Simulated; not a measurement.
# WS2F2 (model structure): second-harmonic generation and kin

Aim: the second-order susceptibility of WS2F2 (model structure), which has no centre of inversion. The structure is a model built here, which may or may not match a known phase.

Program: an electronic-structure code. Level of theory: DFT, PBE, plane-wave PAW, default files, scalar-relativistic, independent-particle optical response without local fields. Results are calculated unless marked as measured.

## (1) The structure

The cell holds 5 atoms: 1 W, 2 S and 2 F. Its edges and angles: a = 4.536 Å, b = 4.536 Å, c = 32.392 Å, α = 90.0°, β = 90.0°, γ = 90.2°. All O replaced by S in a single layer of WO2F2. Vacuum lies along c. The height across the vacuum is the one that the program set for its solve, not the one typed.

As a file:

```cif
data_structure
_symmetry_space_group_name_H-M 'P 1'
_symmetry_Int_Tables_number 1
_cell_length_a 4.5364
_cell_length_b 4.5364
_cell_length_c 32.3916
_cell_angle_alpha 90.000
_cell_angle_beta 90.000
_cell_angle_gamma 90.240
_cell_volume 666.57
loop_
_atom_site_label
_atom_site_type_symbol
_atom_site_fract_x
_atom_site_fract_y
_atom_site_fract_z
_atom_site_occupancy
W1 W 0.00000 0.00000 0.30355 1
S2 S 0.45464 0.04156 0.30355 1
S3 S 0.95844 0.54536 0.30355 1
F4 F 0.93195 0.06805 0.23724 1
F5 F 0.93195 0.06805 0.36986 1
```

## (2) Relaxation

Spectra hang on bond lengths, so the cell is first brought to its minimum.

This step: DFT, PBE, plane-wave PAW, default files, scalar-relativistic, relaxation.

Input file input.yaml:

```yaml
crystal:
  lattice:
    - [4.53635436, 0.0, 0.0]
    - [-0.01904037, 4.5363144, 0.0]
    - [0.0, 0.0, 19.66518055]
  atoms:
    - { symbol: W, position: [0.0, 0.0, 0.5] }
    - { symbol: S, position: [0.45464409, 0.04155594, 0.5] }
    - { symbol: S, position: [0.95844406, 0.54535591, 0.5] }
    - { symbol: F, position: [0.93195364, 0.06804636, 0.39077631] }
    - { symbol: F, position: [0.93195364, 0.06804636, 0.60922369] }
  periodic: [true, true, false]
kpoints:
  mp_grid: { grid: [6, 6, 1] }
scf:
  occupations: { method: fermi_dirac, width: 0.05 }
hamiltonian:
  xc: pbe
  pseudopotentials: { kind: paw }
output:
  forces: true
  stress: true
relax:
  f_tol: 0.02
  max_steps: 50
  cell: {}
```

Started as:

```console
dft run input.yaml --threads 4 --pin off --max-ram 8192MiB --backend cpu --events-out ev --progress --plain --runs-dir out
```

Numbers of over 12 decimals in the logs are rounded to 6 here.

The program printed:

```text
[...]
cell:  # Å, volume = 1155.3934 Å³
    - [5.982773, -0.327542, 0]
    - [-0.352650, 5.981345, 0]
    - [0, 0, 32.391614]
  atoms:
    - { symbol: W, position: [0.042977, -0.042977, 0.303554] }
    - { symbol: S, position: [0.398384, 0.032530, 0.303554] }
    - { symbol: S, position: [0.967470, 0.601616, 0.303554] }
    - { symbol: F, position: [0.934082, 0.065918, 0.254955] }
    - { symbol: F, position: [0.934082, 0.065918, 0.352152] }
[key lines of the parts left out:]
SCF converged after 9 iterations
Free energy (F): -13806.954227 eV
Fermi energy:    -5.566135 eV
P = ½ c Tr σ = 0.0309 N/m
```

Elapsed: 1.7 min, on 4 threads of Intel Xeon 6975P-C (Granite Rapids), shared host; peak memory 1.4 GiB.

With the open boundary the program solves in a cell lengthened to 32.4 Å along the normal; volumes below are of that cell.

Relaxation path (22 of 32):

| step | energy less that of the first step (eV) | largest force component (eV/Å) | volume (Å³) |
| --- | --- | --- | --- |
| 1 | 0.0000 | 3.6194 | 666.57 |
| 2 | -1.4672 | 2.0164 | 678.16 |
| 4 | -2.0444 | 1.1006 | 734.42 |
| 5 | -2.1607 | 0.7608 | 779.67 |
| 7 | -2.2016 | 0.1741 | 790.10 |
| 8 | -2.2040 | 0.0677 | 792.38 |
| 10* | -2.3219 | 0.0023 | 792.74 |
| 11 | -2.3593 | 0.1934 | 825.07 |
| 13 | -2.3802 | 0.0648 | 895.87 |
| 14 | -2.3756 | 0.0417 | 908.23 |
| 16 | -2.3758 | 0.0209 | 910.14 |
| 17 | -2.3754 | 0.0008 | 911.12 |
| 19 | -2.4607 | 0.0403 | 953.21 |
| 20 | -2.4553 | 0.4397 | 989.79 |
| 22 | -2.4598 | 0.0228 | 1006.89 |
| 23 | -2.4528 | 0.0482 | 1026.65 |
| 25* | -2.5023 | 0.0074 | 1022.89 |
| 26 | -2.5052 | 0.0106 | 1053.84 |
| 28 | -2.4960 | 0.0082 | 1110.09 |
| 29* | -2.5218 | 0.0086 | 1110.09 |
| 31 | -2.5164 | 0.0091 | 1155.39 |
| 32* | -2.5255 | 0.0090 | 1155.39 |

Relaxation steps marked * repeat the geometry before them on a plane-wave basis chosen anew for their cell, so energy and pressure can jump there. Other such steps can lie between the rows shown. Relaxation steps 6, 21 were tried and not accepted.

Forces are held to the 4 operations that the run works with; a distortion that breaks them can't arise in this run.

| cell as run | before | after | change |
| --- | --- | --- | --- |
| a (Å) | 4.536 | 5.992 | +32.1 % |
| b (Å) | 4.536 | 5.992 | +32.1 % |
| γ (°) | 90.24 | 96.51 | +6.9 % |

The atoms that moved most (Å, along periodic axes as changes of fractional coordinates times the final cell, across vacuum about the mean position):

| atom | dx | dy | dz | length |
| --- | --- | --- | --- | --- |
| F5 | 0.013 | -0.013 | -0.574 | 0.574 |
| F4 | 0.013 | -0.013 | 0.574 | 0.574 |
| W1 | 0.272 | -0.271 | 0.000 | 0.384 |
| S3 | 0.034 | 0.334 | 0.000 | 0.335 |
| S2 | -0.333 | -0.036 | 0.000 | 0.335 |

The relaxation ends with a largest force component of 0.0090 eV/Å.

## (3) Ground state and bands

The self-consistent density comes first; it also tells whether there is a gap, which decides the occupations and the need for a Drude term.

This step: DFT, PBE, plane-wave PAW, default files, scalar-relativistic, ground state.

Input file input.yaml:

```yaml
crystal:
  lattice:
    - [5.9827728093, -0.3275415933, 0.0]
    - [-0.3526501078, 5.981345324, 0.0]
    - [0.0, 0.0, 18.15]
  atoms:
    - { symbol: W, position: [0.0429765554, -0.0429765554, 0.5] }
    - { symbol: S, position: [0.3983842514, 0.0325300163, 0.5] }
    - { symbol: S, position: [0.9674699837, 0.6016157486, 0.5] }
    - { symbol: F, position: [0.9340823197, 0.0659176803, 0.4132676344] }
    - { symbol: F, position: [0.9340823197, 0.0659176803, 0.5867323656] }
kpoints:
  mp_grid: { grid: [5, 5, 1] }
  band_path:
    path:
      - [0.0, 0.0, 0.0]
      - [-0.44909953, -0.44909953, 0.0]
      - [0.44909953, -0.55090047, 0.0]
      - [0.5, -0.5, 0.0]
      - [0.0, 0.0, 0.0]
    npoints: 15
scf:
  occupations: { method: fermi_dirac, width: 0.05 }
  n_extra_bands: 9
hamiltonian:
  xc: pbe
  pseudopotentials: { kind: paw }
output:
  forces: true
  stress: true
  populations: true
  write_bands: true
```

The program printed:

```text
[...]
Crystal: 5 atoms, lattice volume = 647.402 Å³
Basis set: ecut = 420 eV, 12595 PW (Γ), exchange–correlation on 90×90×250 points (8 copies of the dense FFT grid, shifted against one another)
Bands: 29, of which v1, the nominal top of the filled ones, is band 20 counted from 1 (19 counted from 0)
[...]
k-points: 9 of 25 (time reversal used)
[...]
SCF 1 converged in 8 iterations: F = -13806.954329 eV  dr2 = 2.78e-8
[...]
SCF converged after 8 iterations
Free energy (F): -13806.954329 eV
[...]
Fermi energy:    -3.848130 eV
[...]
```

Wall time 6.4 s (4 threads); peak memory 1.3 GiB.

This step gave:

- free energy: -13806.9543 eV
- Fermi energy: -3.848 eV
- gap by band count: 2.330 eV
- electrons: 40
- symmetry operations: 4
- gap on the k-mesh: 2.330 eV
- gap on the path: 2.269 eV
- least direct gap on the path: 2.269 eV

There is a gap, 2.27 eV on the path. The cell is left with forces up to 0.01 eV/Å after its relaxation.

## (4) Spectrum

The spectrum is a sum over vertical transitions between filled and empty bands at the fixed density, so many empty bands are needed.

This step: DFT, PBE, plane-wave PAW, default files, scalar-relativistic, independent-particle optical response without local fields.

input.yaml, the sections that differ from step 3:

```yaml
kpoints:
  mp_grid: { grid: [5, 5, 1] }
scf:
  occupations: { method: fixed }
output:
  optics:
    e_range: [0, 10]
    de: 0.05
    sigma: 0.1
    nscf_kmesh: { grid: [6, 6, 1] }
    bands: { spectra_wanted_up_to: 10 }
# crystal, hamiltonian: as in step 3
```

The program printed:

```text
[...]
Crystal: 5 atoms, lattice volume = 647.402 Å³
Basis set: ecut = 420 eV, 12595 PW (Γ)
Bands: 25, of which v1, the nominal top of the filled ones, is band 20 counted from 1 (19 counted from 0)
Symmetry: 4 space group operations
[...]
k-points: 9 of 25 (time reversal used)
[...]
SCF iter   1: F=—  HF=-13806.954659 eV  |F-HF|=—  |Δ(HF+E_count)|=         —  Δρ=1.82e-3  dr2=2.44e-2  ethr=1.77e-3  ⟨swp⟩=5.7  Hψ=997  notcnv=0  defer=27
[...]
SCF iter  11: F=-13806.954945 eV  HF=-13806.954945 eV  |F-HF|=3.64e-12  |Δ(HF+E_count)|=  1.46e-11  Δρ=1.18e-8  dr2=1.19e-12  ethr=1.00e-12  ⟨swp⟩=9.0  Hψ=729  notcnv=0
SCF 1 converged in 11 iterations: F = -13806.954945 eV  dr2 = 1.19e-12
[...]
NSCF: frozen V_eff on 13 k-points
[...]
output.optics: what the bands over the 61 summed would add to eps1, eps2 and the energy-loss function is held between a lower and an upper bound (11 Lanczos steps). eps1, eps2 and their loss function (loss_summed_bands) are given on every row as the summed bands alone make them. Along an axis, on a row where the two bounds hold the loss function to about 1 % of the greater of itself and 0.5 % of |1/eps|, its cell (loss_completed) is given, with the completed eps1 and eps2 that it is formed of (a cell that is left empty reads nan in the table and null in the record). The two bounds hold it so along every axis on all 201 rows up to 10.000 eV. [rest of the remark cut]
SCF converged after 11 iterations
Free energy (F): -13806.954945 eV
[...]
Internal energy: -13806.954945 eV  (E = F + TS)
E sigma→0 (E₀):  -13806.954945 eV
Fermi energy:    -5.009457 eV
[...]
--- Band table (eV; the first three rows and the last of 9) ---
  k-point 0: bands = [... 16 lower, -7.0177, -6.3008, -6.2117, -5.4612, -2.4792, -2.2482, -1.3604, -1.3544, ... 1 higher]
  k-point 1: bands = [... 16 lower, -6.9782, -6.2921, -6.1816, -5.3984, -2.4999, -2.2888, -1.4040, -1.3188, ... 1 higher]
  k-point 2: bands = [... 16 lower, -6.9362, -6.2838, -6.1263, -5.3194, -2.4817, -2.3509, -1.5082, -1.2556, ... 1 higher]
  k-point 8: bands = [... 16 lower, -7.0550, -6.2095, -6.1056, -5.0095, -2.6795, -2.3604, -1.2633, -1.0435, ... 1 higher]
```

Wall time 19 s (4 threads); peak memory 1.8 GiB; 74 s of CPU time.

Read-outs, printed or worked out from the files:

```
static polarisability along x                         : 1.295 Å
onset (0.5 % absorbance, or the direct gap if higher) : 2.269 eV
strongest absorbance peak                             : 3.863 eV
peak absorbance                                       : 13.10 %
least direct gap on the mesh                          : 2.269 eV
bands summed                                          : 61
spectra valid up to                                   : 13.23 eV
program's estimate of the k-sum error in Im epsilon   : 0.17 %
electrons in the f-sum                                : 19.39
```

The absorbance of the free sheet, E ∥ x or y has structure finer than the step of the table below, so its rows give means over 0.5 eV, whole bins alone (the curve runs from 0 to 10 eV). Peaks (eV: height): 3.85: 13.1, 4.40: 4.26, 4.95: 8.50, 5.95: 9.28, 6.30: 7.44, 7.85: 3.63, 9.75: 6.69.

Absorbance of the free sheet, E ∥ x or y against photon energy; means over each step:

| photon energy (eV) | absorbance of the free sheet, E ∥ x or y (%) |
| --- | --- |
| 1.5 | 0 |
| 2.0 | 0.0820 |
| 2.5 | 2.01 |
| 3.0 | 1.35 |
| 3.5 | 1.47 |
| 4.0 | 7.74 |
| 4.5 | 2.53 |
| 5.0 | 4.65 |
| 5.5 | 2.47 |
| 6.0 | 6.49 |
| 6.5 | 5.73 |
| 7.0 | 2.90 |
| 7.5 | 1.37 |
| 8.0 | 2.39 |
| 8.5 | 2.69 |
| 9.0 | 2.43 |
| 9.5 | 3.76 |

## (5) Second-order susceptibility

The static χ(2) follows from first-order wave functions by the 2n+1 theorem, local fields included.

This step: DFT, PBE, plane-wave PAW, default files, scalar-relativistic, static second-order response by perturbation theory.

Changes to input.yaml since step 4:

```diff
@@ -11,2 +11,3 @@
     - { symbol: F, position: [0.9340823197, 0.0659176803, 0.5867323656] }
+  periodic: [true, true, false]
 kpoints:
@@ -18,8 +19,3 @@
   pseudopotentials: { kind: paw }
-output:
-  optics:
-    e_range: [0, 10]
-    de: 0.05
-    sigma: 0.1
-    nscf_kmesh: { grid: [6, 6, 1] }
-    bands: { spectra_wanted_up_to: 10 }
+dielectric:
+  raman: true
```

The program printed:

```text
[...]
Crystal: 5 atoms, lattice volume = 1073.537 Å³
Basis set: ecut = 420 eV, 20875 PW (Γ), exchange–correlation on 90×90×432 points (8 copies of the dense FFT grid, shifted against one another)
Bands: 25, of which v1, the nominal top of the filled ones, is band 20 counted from 1 (19 counted from 0)
[...]
k-points: 13 of 25 (irreducible under 1 space group operation, time reversal used)
[...]
SCF 1 converged in 10 iterations: F = -13806.954222 eV  dr2 = 7.03e-11
[...]
DFPT response loops at Γ: preconditioner auto → none (the input reference at scf.mixing.eps_inf says where Resta's filter doesn't serve); β = 0.50; Broyden in place of MSR1
[...]
Bands: 21, of which v1, the nominal top of the filled ones, is band 20 counted from 1 (19 counted from 0)
k-points: 12 of 36 (irreducible under 2 space group operations, time reversal used)
[...]
SCF 1 converged in 8 iterations: F = -13806.947354 eV  dr2 = 3.92e-12
[...]
SCF converged after 10 iterations
Free energy (F): -13806.954222 eV
[...]
Fermi energy:    -6.729935 eV
[...]
ε∞ (high-frequency dielectric tensor):
[...]
α∞ (the layer's polarisability for a field applied outside it; Å, Gaussian; ε∞ is over the cell's 30.097 Å):
[...]
solved inside a basis spanned on kpoints, on 6×6×1 k-points: ε∞ is read to err by 1.6e-3, Z* by 1.6e-2 e (field_mesh: kpoints solves on kpoints); Z* is corrected for what the basis lacks
[...]
```

Elapsed: 4.7 min, on 4 threads; peak memory 3.1 GiB.

This step gave:

| Quantity | Value |
| --- | --- |
| largest chi(2) component at low energy | 3.406 nm pm/V |

Static second-order susceptibility, cell value times cell height. Chi2, by row:

| component | χ(2) (nm·pm/V) |
| --- | --- |
| xxx | -3.41 |
| xxy | 0.37 |
| xyy | -0.38 |
| xzz | -0.24 |
| yyy | 3.4 |
| yzz | 0.24 |

## (6) Results

```json
{
  "gap on the path": "2.27 eV",
  "least direct gap on the path": "2.27 eV",
  "static polarisability along x": "1.30 Å",
  "onset (0.5 % absorbance, or the direct gap if higher)": "2.27 eV",
  "strongest absorbance peak": "3.86 eV",
  "peak absorbance": "13.1 %",
  "largest chi(2) component at low energy (second-order susceptibility)": "3.41 nm pm/V"
}
```

What this shows: The largest component at low energy is 3.41 nm pm/V. In the base spectrum excitons and phonon-assisted transitions are missing, and so are local fields; PBE gaps are as a rule too small, which pulls the onset down and the polarisability up. In the base run ε includes the program's bounded estimate of what the bands above those summed add. Spin-orbit coupling is left out although heavy atoms are present. In the base run the cell is 18.1 Å high, and the in-plane polarisability is (ε − 1) times that height over 4π; a run in another cell uses its own height.

[Logs are printed without paths, hosts, clocks, repeated set-up lines and the standing remarks that a program may print on its own settings, such as how far it seeks lower states.]

[Hosts, paths, dates, database ids (printed as entryN), source tags and the programs' standing remarks are cut or masked in the printed files.]
